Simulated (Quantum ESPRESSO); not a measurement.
**CaF2 (Fluorite): third-order response**

Aim: Raman and infrared lines of CaF2 (Fluorite).

Method: DFT LDA, scalar-relativistic, plane waves, PseudoDojo norm-conserving pseudopotentials, in Quantum ESPRESSO 8.0 development, patched.

**What experiment says.**

“Microwave characterisation of CaF2 at cryogenic temperatures using a dielectric resonator technique” (2012, arxiv:1209.0110) reports for CaF2, fluorite, by TE011 dielectric resonator (Bridgman-grown crystal machined into a cylinder, 81 K): static dielectric constant (real relative permittivity at 29.25 GHz, 81 K) 6.505 ± 0.026 [Microwave value at 29.25 GHz; uncertainty dominated by sample dimensions].

## Step 1: Set-up

The structure is cubic, space group Fm-3m (No. 225). The conventional cell has a = 5.462 Å, b = 5.462 Å, c = 5.462 Å, α = 90.00°, β = 90.00°, γ = 90.00°. Nearest to Ca lie 8 F at 2.37 Å. Nearest to F lie 4 Ca at 2.37 Å. Farther neighbours and most contacts between anions are not listed.

As a file:

```
CELL_PARAMETERS angstrom
-2.73100 0.00000 2.73100
0.00000 2.73100 2.73100
-2.73100 2.73100 0.00000
ATOMIC_POSITIONS crystal
Ca 0.00000 0.00000 0.00000
F 0.75000 0.75000 0.75000
F 0.25000 0.25000 0.25000
```

## Step 2: A probe with smearing

A cheap run with smearing and empty bands tells whether the crystal has a gap, which decides between fixed occupations and smearing later on.

probe.in

```
&control
   calculation = 'scf'
   prefix = 'x'
   outdir = './tmp'
   pseudo_dir = './pseudo'
   tprnfor = .true.
   tstress = .true.
   verbosity = 'high'
/
&system
   ibrav = 2
   celldm(1) = 10.32168409
   nat = 3
   ntyp = 2
   ecutwfc = 84.0
   occupations = 'smearing'
   smearing = 'gaussian'
   degauss = 0.01
/
&electrons
   conv_thr = 1.0d-07
   mixing_beta = 0.7
   electron_maxstep = 100
/
ATOMIC_SPECIES
 Ca     40.0780  Ca.upf
 F      18.9984  F.upf
ATOMIC_POSITIONS crystal
 Ca     0.000000000   0.000000000   0.000000000
 F      0.750000000   0.750000000   0.750000000
 F      0.250000000   0.250000000   0.250000000
K_POINTS automatic
 6 6 6 0 0 0
```

Started as:

```console
> OMP_NUM_THREADS=1 mpirun -n 4 pw.x -nk 4 -in probe.in > probe.out
```

Output:

```text
[banners, grids, parts of the stress and lines that vanish by symmetry left out]
Program PWSCF v.8.0dev
     bravais-lattice index     =            2
     lattice parameter (alat)  =      10.3217  a.u.
[...]
kinetic-energy cutoff     =      84.0000  Ry
     charge density cutoff     =     336.0000  Ry
     scf convergence threshold =      1.0E-07
[...]
Exchange-correlation= SLA-PW-NOGX-NOGC
                           (   1   4   0   0   0   0   0)
[...]
48 Sym. Ops., with inversion, found
[...]
(     0          1          0      )
                  (     0          0          1      )
[...]
(  0.0000000  1.0000000  0.0000000 )
                  (  0.0000000  0.0000000  1.0000000 )
[...]
(     1          0         -1      )
                  (     0          0         -1      )
[...]
(     0          1         -1      )
                  (     0          1          0      )
[...]
( -1.0000000  0.0000000  0.0000000 )
                  (  0.0000000  1.0000000  0.0000000 )
[...]
number of k points=    16  Gaussian smearing, width (Ry)=  0.0100
[...]
End of self-consistent calculation
[...]
the Fermi energy is     9.3546 ev
!    total energy              =    -176.20077869 Ry
[...]
convergence has been achieved in   8 iterations
[...]
atom    1 type  1   force =     0.00000000    0.00000000    0.00000000
     atom    2 type  2   force =     0.00000000   -0.00000000   -0.00000000
     atom    3 type  2   force =    -0.00000000    0.00000000    0.00000000
[...]
Total force =     0.000000     Total SCF correction =     0.000000
[...]
total   stress  (Ry/bohr**3)                   (kbar)     P=      -67.45
[...]
XML data file, charge density, pseudopotentials, collected wavefunctions

   JOB DONE.
```

Elapsed: 4.3 s, on 4 MPI ranks of Arm Neoverse V2, shared host.

Numbers from this step:

| Item | Value |
| --- | --- |
| volume per atom | 13.58 Å³ |
| pressure | -6.745 GPa |
| gap on the k-mesh | 6.947 eV |

A gap of 6.9 eV opens on this mesh, so the crystal is taken as an insulator; the start stands at -6.7 GPa.

## Step 3: Relaxation

The relaxation runs at a cutoff a fifth above that of the response, since stress converges more slowly with the basis than frequencies do. Forces and stress are brought to rest with tight thresholds.

relax.in

```
&control
   calculation = 'vc-relax'
   prefix = 'x'
   outdir = './tmp'
   pseudo_dir = './pseudo'
   tprnfor = .true.
   tstress = .true.
   forc_conv_thr = 2.0d-05
   etot_conv_thr = 1.0d-07
   nstep = 40
/
&system
   ibrav = 2
   celldm(1) = 10.32168409
   nat = 3
   ntyp = 2
   ecutwfc = 101
   occupations = 'fixed'
   nbnd = 14
/
&electrons
   conv_thr = 1.0d-11
   mixing_beta = 0.7
   electron_maxstep = 100
/
&ions
/
&cell
   press_conv_thr = 0.2
/
ATOMIC_SPECIES
 Ca     40.0780  Ca.upf
 F      18.9984  F.upf
ATOMIC_POSITIONS crystal
 Ca     0.000000000   0.000000000   0.000000000
 F      0.750000000   0.750000000   0.750000000
 F      0.250000000   0.250000000   0.250000000
K_POINTS automatic
 6 6 6 0 0 0
```

Started as:

```console
> OMP_NUM_THREADS=1 mpirun -n 4 pw.x -nk 4 -in relax.in > relax.out
```

Output:

```text
[banners, grids, parts of the stress and lines that vanish by symmetry left out]
[banner, memory and clock lines left out]
Program PWSCF v.8.0dev

[...]
kinetic-energy cutoff     =     101.0000  Ry
     charge density cutoff     =     404.0000  Ry
     scf convergence threshold =      1.0E-11
[...]
energy convergence thresh.=      1.0E-07
     force convergence thresh. =      2.0E-05
     press convergence thresh. =      2.0E-01
     Exchange-correlation= SLA-PW-NOGX-NOGC
                           (   1   4   0   0   0   0   0)
[...]
48 Sym. Ops., with inversion, found
[...]
number of k points=    16
[...]
c_bands: 2 eigenvalues not converged on the other pools
[...]
End of self-consistent calculation
[...]
highest occupied, lowest unoccupied level (ev):     2.9672    9.9147
!    total energy              =    -176.20082588 Ry
[...]
convergence has been achieved in  12 iterations
[...]
atom    1 type  1   force =     0.00000000    0.00000000    0.00000000
     atom    2 type  2   force =     0.00000000    0.00000000   -0.00000000
     atom    3 type  2   force =     0.00000000    0.00000000    0.00000000
     Total force =     0.000000     Total SCF correction =     0.000000
[...]
total   stress  (Ry/bohr**3)                   (kbar)     P=      -67.05
[...]
number of bfgs steps    =   0
[...]
CELL_PARAMETERS (alat= 10.32168409)
[...]
ATOMIC_POSITIONS (crystal)
Ca               0.0000000000        0.0000000000        0.0000000000
F                0.7500000000        0.7500000000        0.7500000000
F                0.2500000000        0.2500000000        0.2500000000
[...]
New effective cutoffs (rho, wfc):  412.52  103.34
[...]
End of self-consistent calculation
[...]
highest occupied, lowest unoccupied level (ev):     3.3077   10.4606
!    total energy              =    -176.20426168 Ry
[...]
convergence has been achieved in   7 iterations
[...]
atom    1 type  1   force =    -0.00000000    0.00000000    0.00000000
     atom    2 type  2   force =    -0.00000000   -0.00000000    0.00000000
     atom    3 type  2   force =     0.00000000    0.00000000    0.00000000
     Total force =     0.000000     Total SCF correction =     0.000000
[...]
total   stress  (Ry/bohr**3)                   (kbar)     P=      -40.87
[...]
number of bfgs steps    =   1
[...]
CELL_PARAMETERS (alat= 10.32168409)
[...]
ATOMIC_POSITIONS (crystal)
Ca               0.0000000000        0.0000000000        0.0000000000
[...]
New effective cutoffs (rho, wfc):  426.89  106.94
[...]
End of self-consistent calculation
[...]
highest occupied, lowest unoccupied level (ev):     3.8426   11.3135
!    total energy              =    -176.20588854 Ry
[...]
convergence has been achieved in   9 iterations
[...]
atom    1 type  1   force =    -0.00000000   -0.00000000    0.00000000
     atom    2 type  2   force =    -0.00000000   -0.00000000    0.00000000
     atom    3 type  2   force =     0.00000000   -0.00000000    0.00000000
     Total force =     0.000000     Total SCF correction =     0.000000
[...]
total   stress  (Ry/bohr**3)                   (kbar)     P=        7.22
[...]
number of bfgs steps    =   2
[...]
CELL_PARAMETERS (alat= 10.32168409)
[...]
ATOMIC_POSITIONS (crystal)
[...]
New effective cutoffs (rho, wfc):  424.75  106.40
[...]
End of self-consistent calculation
[...]
highest occupied, lowest unoccupied level (ev):     3.7621   11.1854
!    total energy              =    -176.20593129 Ry
[...]
convergence has been achieved in   8 iterations
[...]
atom    1 type  1   force =    -0.00000000   -0.00000000    0.00000000
     atom    2 type  2   force =     0.00000000    0.00000000   -0.00000000
     atom    3 type  2   force =     0.00000000    0.00000000   -0.00000000
     Total force =     0.000000     Total SCF correction =     0.000000
[...]
total   stress  (Ry/bohr**3)                   (kbar)     P=       -0.58
[...]
number of bfgs steps    =   3
[...]
CELL_PARAMETERS (alat= 10.32168409)
[...]
ATOMIC_POSITIONS (crystal)
[...]
New effective cutoffs (rho, wfc):  424.91  106.44
[...]
End of self-consistent calculation
[...]
highest occupied, lowest unoccupied level (ev):     3.7680   11.1949
!    total energy              =    -176.20593158 Ry
[...]
convergence has been achieved in   5 iterations
[...]
atom    1 type  1   force =     0.00000000    0.00000000    0.00000000
     atom    2 type  2   force =     0.00000000    0.00000000    0.00000000
     atom    3 type  2   force =     0.00000000   -0.00000000   -0.00000000
     Total force =     0.000000     Total SCF correction =     0.000000
[...]
total   stress  (Ry/bohr**3)                   (kbar)     P=       -0.01
[...]
number of bfgs steps    =   4
[...]
small trust_radius: resetting bfgs history
[...]
CELL_PARAMETERS (alat= 10.32168409)
[...]
ATOMIC_POSITIONS (crystal)
[...]
New effective cutoffs (rho, wfc):  424.91  106.44
[...]
End of self-consistent calculation
[...]
highest occupied, lowest unoccupied level (ev):     3.7681   11.1950
!    total energy              =    -176.20593158 Ry
[...]
convergence has been achieved in   2 iterations
[...]
atom    1 type  1   force =    -0.00000000    0.00000000   -0.00000000
     atom    2 type  2   force =    -0.00000000   -0.00000000   -0.00000000
     atom    3 type  2   force =     0.00000000    0.00000000   -0.00000000
     Total force =     0.000000     Total SCF correction =     0.000000
[...]
total   stress  (Ry/bohr**3)                   (kbar)     P=       -0.00
[...]
bfgs converged in   6 scf cycles and   5 bfgs steps
[...]
End of BFGS Geometry Optimization
     Final enthalpy           =    -176.2059315784 Ry
     File ./tmp/x.bfgs deleted, as requested
[...]
CELL_PARAMETERS (alat= 10.32168409)
[...]
ATOMIC_POSITIONS (crystal)
[...]
F                0.7500000000        0.7500000000        0.7500000000
F                0.2500000000        0.2500000000        0.2500000000
[...]
Final scf calculation at the relaxed structure.
[...]
kinetic-energy cutoff     =     101.0000  Ry
     charge density cutoff     =     404.0000  Ry
     scf convergence threshold =      1.0E-13
[...]
press convergence thresh. =      2.0E-01
     Exchange-correlation= SLA-PW-NOGX-NOGC
                           (   1   4   0   0   0   0   0)
[...]
48 Sym. Ops., with inversion, found
[...]
number of k points=    16
[...]
c_bands: 1 eigenvalues not converged on the other pools
[...]
End of self-consistent calculation
[...]
highest occupied, lowest unoccupied level (ev):     3.7681   11.1950
!    total energy              =    -176.20592231 Ry
[...]
convergence has been achieved in  14 iterations
[...]
atom    1 type  1   force =     0.00000000   -0.00000000    0.00000000
     atom    2 type  2   force =     0.00000000    0.00000000   -0.00000000
     atom    3 type  2   force =    -0.00000000   -0.00000000    0.00000000
     Total force =     0.000000     Total SCF correction =     0.000000
[...]
total   stress  (Ry/bohr**3)                   (kbar)     P=       -0.08
[...]
XML data file, charge density, pseudopotentials, collected wavefunctions
```

Run time: 28 s. Hardware: 4 MPI ranks; 1.8 min of CPU time.

The steps of the relaxation:

```csv
step,energy less that of the first step (eV),largest force (eV/Å),pressure (GPa),volume (Å³)
1,0.0000,0.0000,-6.71,40.74
2,-0.0467,0.0000,-4.09,39.36
3,-0.0689,0.0000,0.72,37.39
4,-0.0695,0.0000,-0.06,37.67
5,-0.0695,0.0000,0.00,37.65
6,-0.0695,0.0000,0.00,37.65
7,-0.0693,0.0000,-0.01,37.65
```

```
conventional cell, symmetrised  before  after  change
                         a (Å)   5.462  5.320  -2.6 %
                         b (Å)   5.462  5.320  -2.6 %
                         c (Å)   5.462  5.320  -2.6 %
              volume (Å³/atom)   13.58  12.55  -7.6 %
```

The relaxed structure:

```
CELL_PARAMETERS angstrom
-2.66021 0.00000 2.66021
0.00000 2.66021 2.66021
-2.66021 2.66021 0.00000
ATOMIC_POSITIONS crystal
Ca 0.00000 0.00000 0.00000
F 0.75000 0.75000 0.75000
F 0.25000 0.25000 0.25000
```

The last row of the table of steps is pw.x's closing run on a basis chosen anew for the final cell, so its energy can jump.

Numbers from this step:

| Property | Result |
| --- | --- |
| volume per atom | 12.55 Å³ |
| pressure | -0.008 GPa |
| gap on the k-mesh | 7.427 eV |

The volume changes by -7.6 % from the cell with which this run began.

## Step 4: Self-consistent run for the response

Perturbation theory inherits every error of the wavefunctions, so the threshold is set near the limit of the arithmetic. With a gap, occupations are fixed, which also allows the response to an electric field.

scf.in

```
&control
   calculation = 'scf'
   prefix = 'x'
   outdir = './tmp'
   pseudo_dir = './pseudo'
   tprnfor = .true.
   tstress = .true.
/
&system
   ibrav = 2
   celldm(1) = 10.05414028
   nat = 3
   ntyp = 2
   ecutwfc = 84.0
   occupations = 'fixed'
   nbnd = 14
/
&electrons
   conv_thr = 1.0d-12
   mixing_beta = 0.7
   electron_maxstep = 100
/
ATOMIC_SPECIES
 Ca     40.0780  Ca.upf
 F      18.9984  F.upf
ATOMIC_POSITIONS crystal
 Ca     0.000000000   0.000000000   0.000000000
 F      0.750000000   0.750000000   0.750000000
 F      0.250000000   0.250000000   0.250000000
K_POINTS automatic
 8 8 8 0 0 0
```

Started as:

```console
> OMP_NUM_THREADS=1 mpirun -n 4 pw.x -nk 4 -in scf.in > scf.out
```

Output:

```text
[banners, grids, parts of the stress and lines that vanish by symmetry left out]
[banner, memory and clock lines left out]
Program PWSCF v.8.0dev

[...]
kinetic-energy cutoff     =      84.0000  Ry
     charge density cutoff     =     336.0000  Ry
     scf convergence threshold =      1.0E-12
[...]
Exchange-correlation= SLA-PW-NOGX-NOGC
                           (   1   4   0   0   0   0   0)
[...]
48 Sym. Ops., with inversion, found
[...]
number of k points=    29
[...]
c_bands: 4 eigenvalues not converged on the other pools
[...]
c_bands: 1 eigenvalues not converged on the other pools
[...]
End of self-consistent calculation
[...]
highest occupied, lowest unoccupied level (ev):     3.7680   11.1950
!    total energy              =    -176.20587435 Ry
[...]
convergence has been achieved in  14 iterations
[...]
atom    1 type  1   force =     0.00000000   -0.00000000    0.00000000
     atom    2 type  2   force =     0.00000000    0.00000000    0.00000000
     atom    3 type  2   force =    -0.00000000   -0.00000000   -0.00000000
     Total force =     0.000000     Total SCF correction =     0.000000
[...]
total   stress  (Ry/bohr**3)                   (kbar)     P=       -0.11
[...]
XML data file, charge density, pseudopotentials, collected wavefunctions
```

Elapsed: 11 s, on 4 MPI ranks; 42 s of CPU time.

Numbers from this step:

| Item | Value |
| --- | --- |
| pressure | -0.01100 GPa |

The cell stands at -0.011 GPa, close enough for phonons.

(Part 1 of 2 ends here.)

[Host names and launcher messages were left out of these logs when they were recorded.]

[Logs are printed without paths, hosts, clocks, repeated set-up lines and the standing remarks that a program may print on its own settings, such as how far it seeks lower states.]

[Hosts, paths, dates, database ids (printed as entryN), source tags and the programs' standing remarks are cut or masked in the printed files.]
